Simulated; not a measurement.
**ZrIr (Pm-3m): following an unstable mode**

Wanted: the energy along a soft mode of ZrIr (Pm-3m) and the structure at the end.

Main program and level: unnamed code; DFT PBEsol, scalar-relativistic, plane waves, PAW; PAW set soft_1.

## 1. Set-up

It takes space group Pm-3m (No. 221, cubic). Conventional cell: a = 3.267 Å, b = 3.267 Å, c = 3.267 Å, α = 90.00°, β = 90.00°, γ = 90.00°. Nearest to Zr lie 8 Ir at 2.83 Å. Nearest to Ir lie 8 Zr at 2.83 Å. Farther neighbours are not listed.

As a file:

```cif
data_structure
_symmetry_space_group_name_H-M 'P 1'
_symmetry_Int_Tables_number 1
_cell_length_a 3.2669
_cell_length_b 3.2669
_cell_length_c 3.2669
_cell_angle_alpha 90.000
_cell_angle_beta 90.000
_cell_angle_gamma 90.000
_cell_volume 34.87
loop_
_atom_site_label
_atom_site_type_symbol
_atom_site_fract_x
_atom_site_fract_y
_atom_site_fract_z
_atom_site_occupancy
Zr1 Zr 0.50000 0.50000 0.50000 1
Ir2 Ir 0.00000 0.00000 0.00000 1
```

## 2. The dispersion

The cell comes from relaxations at this level that are not shown. Stability and thermal properties need the whole zone. Linear response on a 4×4×4 q mesh gives force constants as far as a supercell of that size would.

input.yaml

```yaml
crystal:
  lattice:
    - [3.2669493626, 0.0, 0.0]
    - [0.0, 3.2669493626, 0.0]
    - [0.0, 0.0, 3.2669493626]
  atoms:
    - { symbol: Zr, position: [0.5, 0.5, 0.5] }
    - { symbol: Ir, position: [0.0, 0.0, 0.0] }
kpoints:
  mp_grid: { grid: [12, 12, 12] }
hamiltonian:
  xc: pbesol
  pseudopotentials: { kind: paw, paw: { folder: soft_1 }, xc_functional: pbe }
scf:
  occupations: { method: methfessel_paxton, width: 0.2 }
output:
  eigenvalues: true
phonons:
  method: dfpt
  qmesh: [4, 4, 4]
  temperatures: { t_max: 1000, t_step: 50 }
  qpath:
    path:
      - [[0.0, 0.0, 0.0], [0.0, 0.5, 0.0], [0.5, 0.5, 0.0], [0.0, 0.0, 0.0], [0.5, 0.5, 0.5], [0.0, 0.5, 0.0]]
      - [[0.5, 0.5, 0.5], [0.5, 0.5, 0.0]]
    npoints: 10
```

On the command line:

```sh
> dft run input.yaml --threads 4 --pin off --max-ram 10240MiB --backend cpu --events-out ev --progress --plain --runs-dir out
```

Numbers of over 12 decimals in the logs are rounded to 6 here.

What it wrote:

```text
Engine: dft, aarch64-unknown-linux-gnu
Pseudopotentials: kind: paw
Pseudopotential: Zr, paw, valence charge 12, recommended cutoff 420 eV (normal), soft_1/Zr.paw
Pseudopotential: Ir, paw, valence charge 17, recommended cutoff 420 eV (normal), soft_1/Ir.paw
Functional definition: PBEsol
  exchange = pbesol_x
  correlation = pbesol_c
Crystal: 2 atoms, lattice volume = 34.868 Å³
Basis set: ecut = 420 eV, 691 PW (Γ), exchange–correlation on 48×48×48 points (8 copies of the dense FFT grid, shifted against one another)
Bands: 19, of which v1, the nominal top of the filled ones, is band 15 counted from 1 (14 counted from 0)
Symmetry: 48 space group operations
k-points: 84 of 1728
Non-local potential: Zr, projectors of the file, l = 0: 3, l = 1: 2, l = 2: 2, l = 3: 1
Non-local potential: Ir, projectors of the file, l = 0: 3, l = 1: 2, l = 2: 2, l = 3: 1
PAW form: soft (Blöchl's): semilocal exchange-correlation on the pseudo side does not see the compensation charge
PAW frozen core: Zr, regenerated for the run's functional, and the local potential with it (the file was generated under x = pbe(κ = 0.804, μ = 0.219515), c = pbe(β = 0.066725))
PAW frozen core: Ir, regenerated for the run's functional, and the local potential with it (the file was generated under x = pbe(κ = 0.804, μ = 0.219515), c = pbe(β = 0.066725))
PAW one-centre angular grid: Zr, 590 points (default); XC on 64 Gauss nodes
PAW one-centre angular grid: Ir, 590 points (default); XC on 64 Gauss nodes
Initial density: superposition of atomic densities (chi_scale 0.1, normalization cell, long waves kept (reshape's long-wave potential 0.00 eV rms))
Initial wavefunctions: pseudopotential atomic-orbital guess
Functional: x = pbesol(κ = 0.804, μ = 0.123457), c = pbesol(β = 0.046)
SCF iter   1: F=—  HF=-15931.801079 eV  |F-HF|=—  |Δ(HF+E_count)|=         —  Δρ=1.30e-1  dr2=9.92e0  ethr=3.10e-3  ⟨swp⟩=4.2  Hψ=6246  notcnv=0
preconditioner: auto → none  [metal: Δε(μ)=0.001 eV  Ē_g=5.417 eV  σ=0.200 eV  W_gap=0.00  n_scr=6 (ndim 8)  ℏωp=22.7 eV  f_vac=0.000  D(μ)=3.00/eV (n_scr^D=32)  sad-step TF]
SCF iter   2: F=—  HF=-15931.172421 eV  |F-HF|=—  |Δ(HF+E_count)|=   6.29e-1  S|Δr|=    0.00e0  Δρ=8.49e-2  dr2=4.65e0  ethr=3.10e-3  ⟨swp⟩=2.0  Hψ=2532  notcnv=0  defer=2
SCF iter   3: F=—  HF=-15930.659817 eV  |F-HF|=—  |Δ(HF+E_count)|=   5.13e-1  S|Δr|=    0.00e0  Δρ=1.91e-2  dr2=2.50e-1  ethr=3.10e-3  ⟨swp⟩=2.0  Hψ=2488  notcnv=0  defer=2
SCF iter   4: F=—  HF=-15930.627108 eV  |F-HF|=—  |Δ(HF+E_count)|=   3.27e-2  S|Δr|=    0.00e0  Δρ=2.16e-3  dr2=3.05e-3  ethr=8.62e-4  ⟨swp⟩=1.0  Hψ=2255  notcnv=0  defer=2
SCF iter   5: F=—  HF=-15930.626626 eV  |F-HF|=—  |Δ(HF+E_count)|=   4.81e-4  S|Δr|=    0.00e0  Δρ=3.44e-4  dr2=2.67e-5  ethr=1.05e-5  ⟨swp⟩=2.2  Hψ=2452  notcnv=0  defer=2
SCF iter   6: F=—  HF=-15930.626622 eV  |F-HF|=—  |Δ(HF+E_count)|=   4.56e-6  S|Δr|=    0.00e0  Δρ=4.84e-5  dr2=4.46e-7  ethr=9.22e-8  ⟨swp⟩=2.0  Hψ=2730  notcnv=0  defer=2
SCF iter   7: F=—  HF=-15930.626617 eV  |F-HF|=—  |Δ(HF+E_count)|=   4.66e-6  S|Δr|=    0.00e0  Δρ=7.54e-6  dr2=8.43e-9  ethr=1.54e-9  ⟨swp⟩=2.0  Hψ=2844  notcnv=0  defer=2
SCF iter   8: F=—  HF=-15930.626617 eV  |F-HF|=—  |Δ(HF+E_count)|=  6.84e-10  S|Δr|=    0.00e0  Δρ=1.29e-6  dr2=5.91e-10  ethr=2.91e-11  ⟨swp⟩=2.2  Hψ=2255  notcnv=0  defer=2
SCF iter   9: F=—  HF=-15930.626617 eV  |F-HF|=—  |Δ(HF+E_count)|=  6.00e-11  S|Δr|=    0.00e0  Δρ=1.39e-7  dr2=1.09e-11  ethr=2.04e-12  ⟨swp⟩=2.6  Hψ=2684  notcnv=0  defer=2
SCF iter  10: F=-15930.626617 eV  HF=-15930.626617 eV  |F-HF|=5.46e-12  |Δ(HF+E_count)|=  5.46e-12  S|Δr|=    0.00e0  Δρ=8.09e-9  dr2=3.13e-14  ethr=1.00e-12  ⟨swp⟩=5.1  Hψ=5869  notcnv=0
SCF 1 converged in 10 iterations: F = -15930.626617 eV  dr2 = 3.13e-14
  greatest PAW one-centre occupation: 1.000 electrons in one spin orbital (limit 2), on the Ir atom at site 1 (counted from 0), in its partial waves of l = 0
phonons: the bands overlap, so this run is a metal and interpolates without the dipole-dipole term. If the crystal is really an insulator or semiconductor, its LO-TO splitting is missing
NSCF: frozen V_eff on 84 k-points
NSCF: frozen V_eff on 196 k-points
DFPT response loops at q = (0, 0, 0) (fractional): preconditioner auto → Kerker (q_TF=auto, 2.646 Å⁻¹) (partly filled bands, converged f_vac=0.000); β = 1.00, the filter's whole step (`scf.mixing.beta` (0.50) is not read by the response loops under this deck's `scf.mixing.preconditioner`; to damp them name `kerker` or `kerker_dos`, under which they read `scf.mixing.beta`, and type it under 1.00, their step now; both keys bind the ground state too); Broyden in place of MSR1
NSCF: frozen V_eff on 1176 k-points
DFPT response loops at q = (0, 0, 0.25) (fractional): mixed as the last ones told, above
NSCF: frozen V_eff on 686 k-points
DFPT response loops at q = (0, 0, -0.5) (fractional): mixed as the last ones told, above
NSCF: frozen V_eff on 2016 k-points
DFPT response loops at q = (0, 0.25, 0.25) (fractional): mixed as the last ones told, above
NSCF: frozen V_eff on 1176 k-points
DFPT response loops at q = (0, 0.25, -0.5) (fractional): mixed as the last ones told, above
NSCF: frozen V_eff on 686 k-points
DFPT response loops at q = (0, -0.5, -0.5) (fractional): mixed as the last ones told, above
NSCF: frozen V_eff on 1872 k-points
DFPT response loops at q = (0.25, 0.25, 0.25) (fractional): mixed as the last ones told, above
NSCF: frozen V_eff on 2016 k-points
DFPT response loops at q = (0.25, 0.25, -0.5) (fractional): mixed as the last ones told, above
NSCF: frozen V_eff on 1176 k-points
DFPT response loops at q = (0.25, -0.5, -0.5) (fractional): mixed as the last ones told, above
NSCF: frozen V_eff on 392 k-points
DFPT response loops at q = (-0.5, -0.5, -0.5) (fractional): mixed as the last ones told, above
SCF converged after 10 iterations
Stability not checked: this state was not tested for a lower state beside it, because cold or Methfessel-Paxton smearing, or corrected tetrahedra, fill the levels in a way that the test cannot read (fill_not_monotonic; see scf.lower_state_search)
Free energy (F): -15930.626617 eV
Harris-Foulkes:  -15930.626617 eV  (|F-HF|=5.46e-12)
Internal energy: -15930.624842 eV  (E = F + TS)
E sigma→0 (E₀):  -15930.626173 eV
Entropy (-TS):   -0.001775 eV (-0.888 meV/atom)
Fermi energy:    19.971467 eV
Step filling:    the computed levels leave a gap of 0.0005 eV = 0.0 smearing widths at the electron count; against every level under it full and every level over it empty, smearing changes F+E_penalty+E_count by -0.499 meV and its σ→0 estimate by -0.055 meV
--- Per-component energies (eV) ---
  E_band       = -207.595171
  E_kinetic    = 858.956768
  E_local      = -1897.021723  (includes V_loc(G=0)·N_el)
  E_nonlocal   = 269.477417
  E_hartree    = 690.148834
  E_xc         = -383.864806
  E_vxc        = -440.287683  (∫ρ·V_xc dr)
  E_paw        = -12040.156601  (= ΣΔE_a)
  E_vpaw       = -379.017957  (= ΣTr[D̂ρ^β])
  E_aug_tail   = 0.000333  (compensation charges beyond the density's cutoff)
  E_ewald      = -3428.596134
  E_core_change = 0.431069  (= ΣΔE_core)
  E_smearing   = -0.001775  (= −TS)
  E_closure    = 0.000000  (closes the sum)
  Σ components = -15930.626617   (vs F -15930.626617, Δ=0.00e0)
--- Band table (eV; the first three rows and the last of 84) ---
  k-point 0: bands = [... 11 lower, 17.4528, 17.4528, 17.4528, 21.3297, 21.3297, 24.4620, 24.4620, 24.4620]
  k-point 1: bands = [... 11 lower, 17.4361, 17.4361, 17.4925, 21.1572, 21.3889, 23.8913, 23.8913, 24.3620]
  k-point 2: bands = [... 11 lower, 17.3960, 17.3960, 17.6057, 20.6860, 21.5155, 22.8779, 22.8779, 24.0887]
  k-point 83: bands = [... 11 lower, 17.3712, 17.3712, 17.3712, 19.3325, 19.3325, 22.8807, 24.7595, 24.7595]
--- Phonons (Γ-DFPT): 2 representative perturbations + reference (Σ response iterations 6) ---
  ASR residual: 3.924e-5 → 0.000e0 eV/Å²; symmetrization residual: 2.809e-5 eV/Å²
  ASR residual per site (eV/Å²): 3.92e-5 7.52e-6
  Γ frequencies (cm⁻¹): 0.00 0.00 0.00 159.26 159.26 159.26
--- Phonons (arbitrary-q DFPT): 10 irreducible q on the 4×4×4 mesh ---
  q = [0.0000, 0.0000, 0.0000] (star 1, of the zone-centre solve; hermiticity 9.74e-6, symmetrization 7.65e-13): -0.00 0.00 0.00 159.26 159.26 159.26
  q = [0.0000, 0.0000, 0.2500] (star 6, 4 solved perturbations in 1848 linear systems a pass and spin channel, the states on 588 of 1728 k-point pairs; hermiticity 4.85e-6, symmetrization 1.36e-13): 48.53 48.53 72.56 147.08 147.08 168.39
  q = [0.0000, 0.0000, -0.5000] (star 3, 4 solved perturbations in 1078 linear systems a pass and spin channel, the states on 343 of 1728 k-point pairs; hermiticity 5.09e-14, symmetrization 1.59e-13): 61.14 61.14 93.02 122.70 122.70 229.38
  q = [0.0000, 0.2500, 0.2500] (star 12, 4 solved perturbations in 3108 linear systems a pass and spin channel, the states on 1008 of 1728 k-point pairs; hermiticity 3.50e-6, symmetrization 2.63e-13): -22.09 49.60 55.77 137.22 165.67 175.07
  q = [0.0000, 0.2500, -0.5000] (star 12, 6 solved perturbations on 588 of 1728 k-point pairs; hermiticity 1.62e-6, symmetrization 1.57e-14): -41.97 42.63 48.47 132.38 165.31 217.60
  q = [0.0000, -0.5000, -0.5000] (star 3, 4 solved perturbations in 1078 linear systems a pass and spin channel, the states on 343 of 1728 k-point pairs; hermiticity 2.75e-6, symmetrization 5.34e-14): -37.34 -37.34 -30.96 139.82 205.29 205.29
  q = [0.2500, 0.2500, 0.2500] (star 8, 2 solved perturbations on 936 of 1728 k-point pairs; hermiticity 4.46e-7, symmetrization 7.32e-13): -65.86 -34.96 -34.96 161.70 167.21 167.21
  q = [0.2500, 0.2500, -0.5000] (star 12, 4 solved perturbations in 3108 linear systems a pass and spin channel, the states on 1008 of 1728 k-point pairs; hermiticity 2.67e-6, symmetrization 2.03e-13): -50.35 26.10 50.87 158.27 162.26 208.96
  q = [0.2500, -0.5000, -0.5000] (star 6, 4 solved perturbations in 1848 linear systems a pass and spin channel, the states on 588 of 1728 k-point pairs; hermiticity 2.71e-6, symmetrization 3.85e-14): -44.61 42.29 42.29 164.71 202.21 202.21
  q = [-0.5000, -0.5000, -0.5000] (star 1, 2 solved perturbations on 196 of 1728 k-point pairs; hermiticity 1.11e-13, symmetrization 7.13e-13): 45.93 45.93 45.93 202.53 202.53 202.53
  sum rule: each row above includes the acoustic sum rule's correction from the zone centre's row sums; it moved no ω² by more than (0.34 cm⁻¹)²
  mesh force constants: q→R imaginary residual 2.47e-18; ASR residual 3.924e-5 → 0.000e0 eV/Å²; symmetrization residual 5.329e-15 eV/Å²
  interpolated dispersion: 62 rows × 6 modes
  density of states and harmonic sums: on the 20×20×20 q-mesh, interpolated from the force constants of a 4×4×4 supercell (no non-analytic term)
  largest difference from the sums on the solved wave vectors: F 8.33e-2 eV, S 9.69e-5 and C_V 1.76e-5 eV/K
  zero-point energy: 0.036462 eV/cell   skipped modes (ω ≤ 0): 300, of them read as no rigid motion or as one in doubt: 297 (1.060e0 modes/cell left out, lowest -65.91 cm⁻¹)   left out of the sums: 1.77e-1 of the cell's modes: C_V's classical limit lies that fraction below 3 k_B per atom; for a crystal, a wire or a layer, F and S can be off by more, and a phonons.interpolated_qmesh denser along its periods is the remedy for the sampling
```

Run time: 4.1 min. Hardware: 4 threads of Arm Neoverse V2, shared host; peak memory 1.7 GiB; 16 min of CPU time.

This step gave:

- volume per atom: 17.43 Å³
- gap on the k-mesh: 0 eV
- sum-rule residual before enforcement: 3.92e-5 eV/Å²
- lowest frequency on the path: -65.86 cm⁻¹
- point group: m-3m
- highest frequency on the path or at a solved wavevector: 229.4 cm⁻¹
- highest optical mode at the zone centre (no LO-TO term): 159.3 cm⁻¹
- lowest optical zone-centre mode: 159.3 cm⁻¹
- lowest mode on the q mesh (acoustic modes at Γ apart): -65.86 cm⁻¹

Frequencies (cm⁻¹) solved at each irreducible wavevector; negative means imaginary. Frequencies by wavevector, by row:

| q in reciprocal lattice units | star | mode 1 | mode 2 | mode 3 | mode 4 | mode 5 | mode 6 |
| --- | --- | --- | --- | --- | --- | --- | --- |
| 0 0 0 | 1 | 0 | 0 | 0 | 159.3 | 159.3 | 159.3 |
| 0 0 0.25 | 6 | 48.5 | 48.5 | 72.6 | 147.1 | 147.1 | 168.4 |
| 0 0 -0.5 | 3 | 61.1 | 61.1 | 93 | 122.7 | 122.7 | 229.4 |
| 0 0.25 0.25 | 12 | -22.1 | 49.6 | 55.8 | 137.2 | 165.7 | 175.1 |
| 0 0.25 -0.5 | 12 | -42 | 42.6 | 48.5 | 132.4 | 165.3 | 217.6 |
| 0 -0.5 -0.5 | 3 | -37.3 | -37.3 | -31 | 139.8 | 205.3 | 205.3 |
| 0.25 0.25 0.25 | 8 | -65.9 | -35 | -35 | 161.7 | 167.2 | 167.2 |
| 0.25 0.25 -0.5 | 12 | -50.4 | 26.1 | 50.9 | 158.3 | 162.3 | 209 |
| 0.25 -0.5 -0.5 | 6 | -44.6 | 42.3 | 42.3 | 164.7 | 202.2 | 202.2 |
| -0.5 -0.5 -0.5 | 1 | 45.9 | 45.9 | 45.9 | 202.5 | 202.5 | 202.5 |

Interpolated from a 4×4×4 q mesh. The phonon branches at the labelled points (cm⁻¹):

| point | branch 1 | branch 2 | branch 3 | branch 4 | branch 5 | branch 6 |
| --- | --- | --- | --- | --- | --- | --- |
| Γ | 0 | 0 | 0 | 159 | 159 | 159 |
| halfway | 48 | 48 | 73 | 147 | 147 | 168 |
| X | 61 | 61 | 93 | 123 | 123 | 229 |
| halfway | -42 | 43 | 48 | 132 | 165 | 218 |
| M | -37 | -37 | -31 | 140 | 205 | 205 |
| halfway | -22 | 50 | 56 | 137 | 166 | 175 |
| Γ | 0 | 0 | 0 | 159 | 159 | 159 |
| halfway | -66 | -35 | -35 | 162 | 167 | 167 |
| R | 46 | 46 | 46 | 202 | 202 | 202 |
| halfway | -50 | 26 | 51 | 158 | 162 | 209 |
| X | 61 | 61 | 93 | 123 | 123 | 229 |
| jump to R | 46 | 46 | 46 | 202 | 202 | 202 |
| halfway | -45 | 42 | 42 | 165 | 202 | 202 |
| M | -37 | -37 | -31 | 140 | 205 | 205 |

The phonon branches as a text plot (rows in cm⁻¹):

```
    223 |      *****                                  ****
    211 |           ****                           ***          *
    199 |     *       * **                  *******       ******
    186 |    *       *    ***              **     *        *
    174 |   *       *      ****          **        *        *
    162 |**                  * **********           *        *
    149 |  **     **          ***  *   *             **       *
    137 |    **     **********      ***               **       **
    125 |      *****                                   ***
    113 |
    100 |
     88 |     ****                                      **
     76 |   **                 *    *                  *
     63 |      ****           * *    **                 **
     51 |  ****    *       ****              ************ ***
     39 | **        *     *    *   *        **  **   ***  *  *
     26 | *       * **   * **   **         *     ****
     14 |*                       *          *                 *
      2 |                         **
    -11 |            **          *  *                      *
    -23 |          *  * * *******    **  **       *   *        *
    -35 |              ****            **  *                *  **
    -47 |           ***                            ***       **
    -60 |                               ***
         Γ      X      M          Γ            R        X|R     M
```

Symmetry leaves 10 wavevectors to solve. The lowest mode among them, the acoustic zeros apart, lies at q = (0.25, 0.25, 0.25) and is imaginary, 65.9i cm⁻¹, so the energy falls along it.

## 3. The mode frozen in, largest atomic shift 0 Å

The mode followed lies at q = (0.25, 0.25, 0.25) with frequency 65.9i cm⁻¹, the softest among the wavevectors solved. At small amplitude the distorted cell has space group no. 166 by a symmetry search on the positions. The undistorted cell that holds it gives the zero of energy on the same k mesh.

System of this step: ZrIr. It takes space group Pm-3m (No. 221, cubic). Conventional cell: a = 3.267 Å, b = 3.267 Å, c = 3.267 Å, α = 90.00°, β = 90.00°, γ = 90.00°. Zr has 8 Ir at 2.83 Å nearest. Nearest to Ir lie 8 Zr at 2.83 Å. Farther neighbours are not listed.

input.yaml

```yaml
crystal:
  lattice:
    - [-3.2669493626, 0.0, 3.2669493626]
    - [-3.2669493626, 3.2669493626, 0.0]
    - [-6.5338987252, -3.2669493626, -3.2669493626]
  atoms:
    - { symbol: Zr, position: [0.875, 0.875, 0.375] }
    - { symbol: Zr, position: [0.625, 0.625, 0.125] }
    - { symbol: Zr, position: [0.375, 0.375, 0.875] }
    - { symbol: Zr, position: [0.125, 0.125, 0.625] }
    - { symbol: Ir, position: [0.75, 0.75, 0.75] }
    - { symbol: Ir, position: [0.5, 0.5, 0.5] }
    - { symbol: Ir, position: [0.25, 0.25, 0.25] }
    - { symbol: Ir, position: [0.0, 0.0, 0.0] }
kpoints:
  mp_grid: { grid: [10, 10, 10] }
hamiltonian:
  xc: pbesol
  pseudopotentials: { kind: paw, paw: { folder: soft_1 }, xc_functional: pbe }
scf:
  occupations: { method: methfessel_paxton, width: 0.2 }
output:
  forces: true
  stress: true
  eigenvalues: true
```

What it wrote:

```text
[...]
Crystal: 8 atoms, lattice volume = 139.472 Å³
Basis set: ecut = 420 eV, 2743 PW (Γ), exchange–correlation on 64×64×108 points (8 copies of the dense FFT grid, shifted against one another)
Bands: 70, of which v1, the nominal top of the filled ones, is band 58 counted from 1 (57 counted from 0)
Symmetry: 48 space group operations
[...]
k-points: 116 of 1000
[...]
k-point 0: bands = [... 54 lower, 17.4613, 17.4613, 19.3480, 19.3480, 21.2241, 21.2241, 21.2241, 21.2241, ... 8 higher]
  k-point 1: bands = [... 54 lower, 17.4490, 17.4867, 19.3821, 19.3821, 21.0679, 21.0679, 21.2633, 21.2633, ... 8 higher]
  k-point 2: bands = [... 54 lower, 17.4117, 17.5599, 19.4811, 19.4811, 20.8397, 20.8397, 21.2207, 21.2207, ... 8 higher]
  k-point 115: bands = [... 54 lower, 17.8159, 17.8159, 19.9812, 19.9812, 20.1385, 20.1385, 20.2876, 20.2876, ... 8 higher]
[key lines of the parts left out:]
SCF converged after 8 iterations
Free energy (F): -63722.506796 eV
Fermi energy:    19.939850 eV
P = ⅓ Tr σ = 0.2729 GPa (2.729 kbar)
```

Run time: 18 s. Hardware: 4 threads; peak memory 1 GiB.

Numbers from this step:

```
pressure                         : 0.2729 GPa
energy from the undistorted cell : 0 meV/atom
```

The run ends at a pressure of 0.27 GPa.

[end of part 1 of 3]

[Logs are printed without paths, hosts, clocks, repeated set-up lines and the standing remarks that a program may print on its own settings, such as how far it seeks lower states.]

[Hosts, paths, dates, database ids (printed as entryN), source tags and the programs' standing remarks are cut or masked in the printed files.]
